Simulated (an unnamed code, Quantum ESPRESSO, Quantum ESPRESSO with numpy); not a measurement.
# BP: band edges in two programs, part 2 of 4

How far can the band-edge numbers of BP be trusted? Compute them twice, with different programs.

Quantum ESPRESSO 7.5 and the unnamed code; DFT LDA, scalar-relativistic, plane waves, GBRV ultrasoft pseudopotentials (the session's first sound run).

So far. Step 2 (Ground state, Quantum ESPRESSO): At this level the gap is 1.19 eV on the k-mesh of the self-consistent run, which can miss the band edges.

## (3) Bands over the whole zone, Quantum ESPRESSO

Transport needs the bands over the whole zone. They are solved at fixed density on 22×22×22 points, with empty bands.

The input, nscf.in:

```
 &control
  verbosity = 'high'
    calculation='nscf',
    prefix='x',
    outdir='./tmp',
    pseudo_dir='./pseudo',
 /
 &system
  nbnd = 12
    ibrav=0,
    nat=2,
    ntyp=2,
    ecutwfc=40.0,
    ecutrho=240.0,
    occupations='fixed',
 /
 &electrons
  diago_full_acc = .true.
  diago_thr_init = 1.0d-9
    conv_thr=1.0d-12,
    mixing_beta=0.7,
    electron_maxstep=100,
 /
ATOMIC_SPECIES
 B      10.8100  B.upf
 P      30.9738  P.upf
CELL_PARAMETERS angstrom
     0.000000000    2.269000000    2.269000000
     2.269000000    0.000000000    2.269000000
     2.269000000    2.269000000    0.000000000
ATOMIC_POSITIONS crystal
 B      0.000000000   0.000000000   0.000000000
 P      0.250000000   0.250000000   0.250000000
K_POINTS automatic
 22 22 22 0 0 0
```

Command:

```sh
$ OMP_NUM_THREADS=1 mpirun -n 4 pw.x -nk 4 -in nscf.in > nscf.out
```

The program printed:

```text
[banner, memory and clock lines left out]
Program PWSCF v.7.5

     Atomic positions and unit cell read from directory:
     ./tmp/x.save/

     Message from routine setup:
     using ibrav=0 with symmetry is DISCOURAGED, use correct ibrav instead

     G-vector sticks info

     bravais-lattice index     =            0
     lattice parameter (alat)  =       6.0638  a.u.
     unit-cell volume          =     157.6631 (a.u.)^3
     number of atoms/cell      =            2
     number of atomic types    =            2
     number of electrons       =         8.00
     number of Kohn-Sham states=           12
     kinetic-energy cutoff     =      40.0000  Ry
     charge density cutoff     =     240.0000  Ry
     Exchange-correlation=  SLA  PZ   NOGX NOGC
                           (   1   1   0   0   0   0   0)

     celldm(1)=   6.063849  celldm(2)=   0.000000  celldm(3)=   0.000000
     celldm(4)=   0.000000  celldm(5)=   0.000000  celldm(6)=   0.000000

     crystal axes: (cart. coord. in units of alat)
               a(1) = (   0.000000   0.707107   0.707107 )
               a(2) = (   0.707107   0.000000   0.707107 )
               a(3) = (   0.707107   0.707107   0.000000 )

     reciprocal axes: (cart. coord. in units 2 pi/alat)
               b(1) = ( -0.707107  0.707107  0.707107 )
               b(2) = (  0.707107 -0.707107  0.707107 )
               b(3) = (  0.707107  0.707107 -0.707107 )

     PseudoPot. # 1 for B  read from file:
     ./pseudo/B.upf
     Pseudo is Ultrasoft + core correction, Zval =  3.0
     Using radial grid of  781 points,  4 beta functions with:
                l(1) =   0
                l(2) =   0
                l(3) =   1
                l(4) =   1
     Q(r) pseudized with  8 coefficients,  rinner =    1.100   1.100   1.100

     PseudoPot. # 2 for P  read from file:
     ./pseudo/P.upf
     Pseudo is Ultrasoft + core correction, Zval =  5.0
     Using radial grid of  903 points,  6 beta functions with:
                l(1) =   0
                l(2) =   0
                l(3) =   1
                l(4) =   1
                l(5) =   2
                l(6) =   2
     Q(r) pseudized with  8 coefficients,  rinner =    1.300   1.300   1.300
                                                       1.300   1.300

     atomic species   valence    mass     pseudopotential
     B                 3.00    10.81000     B ( 1.00)
     P                 5.00    30.97380     P ( 1.00)

     24 Sym. Ops. (no inversion) found

   Cartesian axes

     site n.     atom                  positions (alat units)
         1        B      tau(   1) = (   0.0000000   0.0000000   0.0000000  )
         2        P      tau(   2) = (   0.3535534   0.3535534   0.3535534  )

   Crystallographic axes

     site n.     atom                  positions (cryst. coord.)
         1        B      tau(   1) = (  0.0000000  0.0000000  0.0000000  )
         2        P      tau(   2) = (  0.2500000  0.2500000  0.2500000  )

     number of k points=   328
                       cart. coord. in units 2pi/alat
        k(    1) = (   0.0000000   0.0000000   0.0000000), wk =   0.0001878
        k(    2) = (   0.0321412   0.0321412  -0.0321412), wk =   0.0015026
        k(    3) = (   0.0642824   0.0642824  -0.0642824), wk =   0.0015026
        k(    4) = (   0.0964237   0.0964237  -0.0964237), wk =   0.0015026
        k(    5) = (   0.1285649   0.1285649  -0.1285649), wk =   0.0015026
        k(    6) = (   0.1607061   0.1607061  -0.1607061), wk =   0.0015026
        [...]

                       cryst. coord.
        k(    1) = (   0.0000000   0.0000000   0.0000000), wk =   0.0001878
        k(    2) = (   0.0000000   0.0000000   0.0454545), wk =   0.0015026
        k(    3) = (   0.0000000   0.0000000   0.0909091), wk =   0.0015026
        k(    4) = (   0.0000000   0.0000000   0.1363636), wk =   0.0015026
        k(    5) = (   0.0000000   0.0000000   0.1818182), wk =   0.0015026
        k(    6) = (  -0.0000000  -0.0000000   0.2272727), wk =   0.0015026
        [...]

     Dense  grid:     9841 G-vectors     FFT dimensions: (  30,  30,  30)

     Smooth grid:     5329 G-vectors     FFT dimensions: (  25,  25,  25)

     The potential is recalculated from file :
     ./tmp/x.save/charge-density

     Starting wfcs are    8 randomized atomic wfcs +    4 random wfcs

     Band Structure Calculation
     Davidson diagonalization with overlap

     Computing kpt #:     1  of    82 on this pool

     Computing kpt #:     2  of    82 on this pool

     Computing kpt #:     3  of    82 on this pool

     Computing kpt #:     4  of    82 on this pool

     Computing kpt #:     5  of    82 on this pool

     Computing kpt #:     6  of    82 on this pool

     Computing kpt #:     7  of    82 on this pool

     Computing kpt #:     8  of    82 on this pool

     Computing kpt #:     9  of    82 on this pool

     Computing kpt #:    10  of    82 on this pool

     Computing kpt #:    11  of    82 on this pool

     Computing kpt #:    12  of    82 on this pool

     Computing kpt #:    13  of    82 on this pool

     Computing kpt #:    14  of    82 on this pool

     Computing kpt #:    15  of    82 on this pool

     Computing kpt #:    16  of    82 on this pool

[...]
Computing kpt #:    75  of    82 on this pool

     Computing kpt #:    76  of    82 on this pool

     Computing kpt #:    77  of    82 on this pool

     Computing kpt #:    78  of    82 on this pool

     Computing kpt #:    79  of    82 on this pool

     Computing kpt #:    80  of    82 on this pool

     Computing kpt #:    81  of    82 on this pool

     Computing kpt #:    82  of    82 on this pool

     ethr =  1.00E-09,  avg # of iterations = 63.0

     End of band structure calculation

          k = 0.0000 0.0000 0.0000 (   645 PWs)   bands (ev):

    -6.3866   9.0136   9.0136   9.0136  12.3873  12.3873  12.3873  16.3714
    20.2761  21.0604  21.0604  24.5422

          k = 0.0321 0.0321-0.0321 (   658 PWs)   bands (ev):

    -6.3493   8.6930   8.9451   8.9451  12.4812  12.4812  12.5232  16.4817
    20.4004  20.8698  20.8698  24.4332

          k = 0.0643 0.0643-0.0643 (   673 PWs)   bands (ev):

    -6.2378   7.9095   8.7649   8.7649  12.7302  12.7302  12.7686  16.7988
    20.4595  20.4595  20.7482  24.1861

          k = 0.0964 0.0964-0.0964 (   667 PWs)   bands (ev):

    -6.0528   6.9101   8.5238   8.5238  12.9396  13.0603  13.0603  17.2667
    20.0589  20.0589  21.2234  23.9926

     [... levels at further points cut ...]
          k =-0.7071 0.3214-0.0000 (   684 PWs)   bands (ev):

    -1.2860   1.0615   3.3522   3.5433  14.0690  15.1425  16.6455  16.7024
    21.6524  24.9899  25.1984  29.5189

     highest occupied, lowest unoccupied level (ev):     9.0136   10.1953

     XML data file, pseudopotentials, collected wavefunctions
```

Hardware: 4 MPI ranks of Intel Xeon Platinum 8375C at 2.90GHz (Ice Lake), shared host.

This step gave:

* gap on the band mesh: 1.182 eV

## (4) Effective masses, Quantum ESPRESSO

Central differences along 13 directions give the curvature at each extremum. Two step lengths are used, which the caption names.

bands.in, as its differences from nscf.in of step 3:

```diff
@@ -2,3 +2,3 @@
   verbosity = 'high'
-    calculation='nscf',
+    calculation='bands',
     prefix='x',
@@ -33,3 +33,12 @@
  P      0.250000000   0.250000000   0.250000000
-K_POINTS automatic
- 22 22 22 0 0 0
+K_POINTS crystal
+ 106
+   0.000000000  0.412558496  0.412558496 1
+   0.000000000  0.427003399  0.427003399 1
+   0.014444903  0.412558496  0.427003399 1
+   0.014444903  0.427003399  0.412558496 1
+   0.010214089  0.422772585  0.432986673 1
+  -0.010214089  0.422772585  0.412558496 1
+   0.010214089  0.432986673  0.422772585 1
+  -0.010214089  0.412558496  0.422772585 1
+      [... 98 more points cut here ...]
```

Command:

```sh
$ OMP_NUM_THREADS=1 mpirun -n 4 pw.x -nk 4 -in bands.in > bands.out
```

The program printed:

```text
[banner, memory and clock lines left out]
Program PWSCF v.7.5

     Atomic positions and unit cell read from directory:
     ./tmp/x.save/

     Message from routine setup:
     using ibrav=0 with symmetry is DISCOURAGED, use correct ibrav instead

     G-vector sticks info

     bravais-lattice index     =            0
     lattice parameter (alat)  =       6.0638  a.u.
     unit-cell volume          =     157.6631 (a.u.)^3
     number of atoms/cell      =            2
     number of atomic types    =            2
     number of electrons       =         8.00
     number of Kohn-Sham states=           12
     kinetic-energy cutoff     =      40.0000  Ry
     charge density cutoff     =     240.0000  Ry
     Exchange-correlation=  SLA  PZ   NOGX NOGC
                           (   1   1   0   0   0   0   0)

     celldm(1)=   6.063849  celldm(2)=   0.000000  celldm(3)=   0.000000
     celldm(4)=   0.000000  celldm(5)=   0.000000  celldm(6)=   0.000000

     crystal axes: (cart. coord. in units of alat)
               a(1) = (   0.000000   0.707107   0.707107 )
               a(2) = (   0.707107   0.000000   0.707107 )
               a(3) = (   0.707107   0.707107   0.000000 )

     reciprocal axes: (cart. coord. in units 2 pi/alat)
               b(1) = ( -0.707107  0.707107  0.707107 )
               b(2) = (  0.707107 -0.707107  0.707107 )
               b(3) = (  0.707107  0.707107 -0.707107 )

     PseudoPot. # 1 for B  read from file:
     ./pseudo/B.upf
     Pseudo is Ultrasoft + core correction, Zval =  3.0
     Using radial grid of  781 points,  4 beta functions with:
                l(1) =   0
                l(2) =   0
                l(3) =   1
                l(4) =   1
     Q(r) pseudized with  8 coefficients,  rinner =    1.100   1.100   1.100

     PseudoPot. # 2 for P  read from file:
     ./pseudo/P.upf
     Pseudo is Ultrasoft + core correction, Zval =  5.0
     Using radial grid of  903 points,  6 beta functions with:
                l(1) =   0
                l(2) =   0
                l(3) =   1
                l(4) =   1
                l(5) =   2
                l(6) =   2
     Q(r) pseudized with  8 coefficients,  rinner =    1.300   1.300   1.300
                                                       1.300   1.300

     atomic species   valence    mass     pseudopotential
     B                 3.00    10.81000     B ( 1.00)
     P                 5.00    30.97380     P ( 1.00)

     24 Sym. Ops. (no inversion) found

   Cartesian axes

     site n.     atom                  positions (alat units)
         1        B      tau(   1) = (   0.0000000   0.0000000   0.0000000  )
         2        P      tau(   2) = (   0.3535534   0.3535534   0.3535534  )

   Crystallographic axes

     site n.     atom                  positions (cryst. coord.)
         1        B      tau(   1) = (  0.0000000  0.0000000  0.0000000  )
         2        P      tau(   2) = (  0.2500000  0.2500000  0.2500000  )

     number of k points=   106
                       cart. coord. in units 2pi/alat
        k(    1) = (   0.5834458  -0.0000000   0.0000000), wk =   0.0188679
        k(    2) = (   0.6038740   0.0000000  -0.0000000), wk =   0.0188679
        k(    3) = (   0.5834458   0.0204282  -0.0000000), wk =   0.0188679
        k(    4) = (   0.5834458  -0.0000000   0.0204282), wk =   0.0188679
        k(    5) = (   0.5978907   0.0144449   0.0000000), wk =   0.0188679
        k(    6) = (   0.5978907  -0.0144449   0.0000000), wk =   0.0188679
        [...]

                       cryst. coord.
        k(    1) = (   0.0000000   0.4125585   0.4125585), wk =   0.0188679
        k(    2) = (   0.0000000   0.4270034   0.4270034), wk =   0.0188679
        k(    3) = (   0.0144449   0.4125585   0.4270034), wk =   0.0188679
        k(    4) = (   0.0144449   0.4270034   0.4125585), wk =   0.0188679
        k(    5) = (   0.0102141   0.4227726   0.4329867), wk =   0.0188679
        k(    6) = (  -0.0102141   0.4227726   0.4125585), wk =   0.0188679
        [...]

     Dense  grid:     9841 G-vectors     FFT dimensions: (  30,  30,  30)

     Smooth grid:     5329 G-vectors     FFT dimensions: (  25,  25,  25)

     The potential is recalculated from file :
     ./tmp/x.save/charge-density

     Starting wfcs are    8 randomized atomic wfcs +    4 random wfcs

     Band Structure Calculation
     Davidson diagonalization with overlap

     Computing kpt #:     1  of    27 on this pool

     Computing kpt #:     2  of    27 on this pool

     Computing kpt #:     3  of    27 on this pool

     Computing kpt #:     4  of    27 on this pool

     Computing kpt #:     5  of    27 on this pool

     Computing kpt #:     6  of    27 on this pool

     Computing kpt #:     7  of    27 on this pool

     Computing kpt #:     8  of    27 on this pool

     Computing kpt #:     9  of    27 on this pool

     Computing kpt #:    10  of    27 on this pool

     Computing kpt #:    11  of    27 on this pool

     Computing kpt #:    12  of    27 on this pool

     Computing kpt #:    13  of    27 on this pool

     Computing kpt #:    14  of    27 on this pool

     Computing kpt #:    15  of    27 on this pool

     Computing kpt #:    16  of    27 on this pool

[...]
Computing kpt #:    20  of    27 on this pool

     Computing kpt #:    21  of    27 on this pool

     Computing kpt #:    22  of    27 on this pool

     Computing kpt #:    23  of    27 on this pool

     Computing kpt #:    24  of    27 on this pool

     Computing kpt #:    25  of    27 on this pool

     Computing kpt #:    26  of    27 on this pool

     Computing kpt #:    27  of    27 on this pool

     ethr =  1.00E-09,  avg # of iterations = 74.0

     End of band structure calculation

          k = 0.5834-0.0000 0.0000 (   676 PWs)   bands (ev):

    -2.5566   1.7264   5.0788   5.0788  10.1950  11.1450  20.0962  20.0962
    23.5489  24.8253  27.0190  27.6934

          k = 0.6039 0.0000-0.0000 (   676 PWs)   bands (ev):

    -2.3266   1.4352   5.0265   5.0265  10.2000  10.9979  20.3329  20.3329
    23.6804  25.0003  27.1270  27.4485

          k = 0.5834 0.0204-0.0000 (   675 PWs)   bands (ev):

    -2.5531   1.7263   5.0613   5.0691  10.2221  11.1690  20.0538  20.0958
    23.5368  24.8166  26.9234  27.7184

          k = 0.5834-0.0000 0.0204 (   675 PWs)   bands (ev):

    -2.5531   1.7263   5.0613   5.0691  10.2221  11.1690  20.0538  20.0958
    23.5368  24.8166  26.9234  27.7184

     [... levels at further points cut ...]
          k = 0.0088-0.0088-0.0088 (   645 PWs)   bands (ev):

    -6.3838   8.9877   9.0082   9.0082  12.3946  12.3946  12.3991  16.3798
    20.2857  21.0445  21.0445  24.5334

     XML data file, pseudopotentials, collected wavefunctions
```

This step gave:

```
gap                             : 1.181 eV
least direct gap at the extrema : 3.374 eV
```

Principal masses from central differences at 0.008 and 0.03 1/Å; none where several bands meet, where no mass tensor could be fitted or where the gap at the point is too small for a parabola; 0.04 and 0.08 1/Å away from Γ, extrapolated to zero step, since the plane-wave count jumps with k. Band extrema:

```
      band     point  k1      k2      k3  valleys in the zone  degeneracy  E - E_VBM (eV)  direct gap there (eV)  m1 (m_e)  m2 (m_e)  m3 (m_e)  DOS mass of one valley (m_e)  conductivity mass (m_e)  non-parabolicity (1/eV)
conduction  Γ-X 0.83   0  0.4126  0.4126                    6           1           1.181                  5.116     0.224     0.224      1.22                         0.395                    0.308                        -
   valence         Γ   0       0       0                    1           3               0                  3.374         -         -         -                             -                        -                        -
```

Cartesian directions of the cell. Directional masses, by row:

| band | point | branch from the edge | offset from the edge (eV) | m along 100 (m_e) | m along 010 (m_e) | m along 001 (m_e) | m along 110 (m_e) | m along 101 (m_e) | m along 011 (m_e) | m along 111 (m_e) |
| --- | --- | --- | --- | --- | --- | --- | --- | --- | --- | --- |
| conduction | Γ-X 0.83 | 1 | 0 | 1.22 | 0.224 | 0.224 | 0.379 | 0.379 | 0.224 | 0.308 |
| valence | Γ | 1 | 0 | 0.345 | 0.345 | 0.345 | 2.52 | 2.52 | 2.52 | 0.64 |
| valence | Γ | 2 | 0 | 0.256 | 0.256 | 0.256 | 0.256 | 0.256 | 0.256 | 0.64 |
| valence | Γ | 3 | 0 | 0.256 | 0.256 | 0.256 | 0.156 | 0.156 | 0.156 | 0.132 |

The refined gap is 1.181 eV, 4 meV under the value on the ground-state mesh, which misses an extremum. The valence top is threefold here, which spin–orbit coupling would split.

## (5) Transport from the interpolated bands, Quantum ESPRESSO

Boltzmann transport with one relaxation time: doping only moves the chemical potential, and τ drops out of the Seebeck and Hall coefficients.

This step: DFT LDA, scalar-relativistic, plane waves, GBRV ultrasoft pseudopotentials (Quantum ESPRESSO with numpy post-processing).

Numbers from this step:

* hole density-of-states mass at 300 K: 0.998 m_e, all valleys
* electron density-of-states mass at 300 K: 1.31 m_e, all valleys; rough where light
* gap used: 1.181 eV

Mean of the diagonal. Seebeck coefficient against n-type doping:

| n-type doping (cm^-3) | 300 K (μV/K) | 600 K (μV/K) | 900 K (μV/K) |
| --- | --- | --- | --- |
| 1.0e17 | -726 | -820 | -350 |
| 1.0e18 | -528 | -622 | -662 |
| 3.0e18 | -434 | -527 | -583 |
| 1.0e19 | -332 | -424 | -481 |
| 3.0e19 | -242 | -331 | -388 |
| 1.0e20 | -151 | -232 | -287 |
| 3.0e20 | -85.9 | -151 | -201 |
| 1.0e21 | -42.4 | -85.1 | -123 |

Mean of the diagonal. Table of Seebeck coefficient by p-type doping:

| p-type doping (cm^-3) | 300 K (μV/K) | 600 K (μV/K) | 900 K (μV/K) |
| --- | --- | --- | --- |
| 1.0e17 | 724 | 818 | 354 |
| 1.0e18 | 526 | 619 | 651 |
| 3.0e18 | 433 | 525 | 572 |
| 1.0e19 | 332 | 422 | 470 |
| 3.0e19 | 246 | 328 | 376 |
| 1.0e20 | 158 | 229 | 274 |
| 3.0e20 | 84.4 | 143 | 186 |
| 1.0e21 | 36.4 | 71.6 | 104 |

The hot, lightly doped rows show conduction by both carriers. Its onset is set by the gap, which a semilocal level does not get right.

Settings: bands on 22×22×22 points, 2036 star functions (5 a point), sums on 120×120×120; no shift of the gap.

(Part 2 of 4 ends here.)

[Launcher and loader lines and one remark on files are left out of these logs.]

[Logs are printed without paths, hosts, clocks, repeated set-up lines and the standing remarks that a program may print on its own settings, such as how far it seeks lower states.]

[Hosts, paths, dates, database ids (printed as entryN), source tags and the programs' standing remarks are cut or masked in the printed files.]
